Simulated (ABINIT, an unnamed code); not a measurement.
K2NaYF6 (Fm-3m), treated twice.

```xyz
10
Lattice="0.0000 4.4583 4.4583 4.4583 0.0000 4.4583 4.4583 4.4583 0.0000" Properties=species:S:1:pos:R:3 pbc="T T T"
K     6.6874    6.6874    6.6874
K     2.2291    2.2291    2.2291
Na    4.4583    4.4583    4.4583
Y     0.0000    0.0000    0.0000
F     2.1792    4.4583    4.4583
F     4.4583    4.4583    2.1792
F     6.7373    4.4583    4.4583
F     4.4583    2.1792    4.4583
F     4.4583    6.7373    4.4583
F     4.4583    4.4583    6.7373
```

The cell and positions are those that the Materials Project relaxed with its own functionals (PBE, PBE+U or r2SCAN), kept fixed.

The first (ABINIT, G0W0 on PBEsol, norm-conserving files, 2×2×2 mesh, 230 bands, screening to 141.5 eV, Godby-Needs plasmon pole) moved the gap on the mesh from 6.16 eV to 9.54 eV.

What gap does the second give (unnamed code, G0W0 on PBEsol, norm-conserving files, 2×2×2 mesh, 230 bands, screening to 141.5 eV, Godby-Needs plasmon pole)?

9.71 eV, that is +0.18 eV from the first. The unnamed code solves the quasiparticle equation, where the first program linearises it; linearised, the unnamed code gives 9.742 eV. The starting gaps are 6.161 eV and 6.159 eV, so the corrections differ by +0.177 eV. No run here separates the causes.

In the G0W0 run levels were corrected at 1 k point alone, so a gap called «on the mesh» is the least over those, and an edge elsewhere would be missed.

The 2×2×2 mesh is coarse for this cell (its supercell is 13 Å along the shortest edge). The RPA ε∞ on it, from the PBEsol start, is 1.94; such meshes misread the long-range screening, most where the gap is narrow.

Measured cost of this study's runs, whether or not they are used above (PBEsol, K2NaYF6, 10 atoms), on shared hosts:

| program | run | k-mesh | cutoff | bands | empty bands | screening cutoff | frequencies | hardware | wall time |
| --- | --- | --- | --- | --- | --- | --- | --- | --- | --- |
| unnamed code | G0W0 | 2×2×2 | 1034 eV | – | 190 | 141.5 eV | plasmon pole | 4 threads of Arm Neoverse V2 | 16 s |

Each time is that of one step. Some steps read the files of earlier runs, which need not all be listed here.

[Paths, hosts, dates, memory and timing lines, banners, echoed tables and standing remarks are left out of the program output.]

[Logs are printed without paths, hosts, clocks, repeated set-up lines and the standing remarks that a program may print on its own settings, such as how far it seeks lower states.]

[Runs of the session that timed out or met a known fault of the program may be left out.]

[Hosts, paths, dates, database ids (printed as entryN), source tags and the programs' standing remarks are cut or masked in the printed files.]

[G0W0 gaps are taken among the corrected bands and points alone; a level outside them can change the order at an edge.]

[Where the unnamed code stands beside ABINIT at settings called matched, ABINIT's density can come from a denser mesh and the files from another edition; pairs whose starting gaps differed by over 0.03 eV were left out, so agreement reads better than it is.]
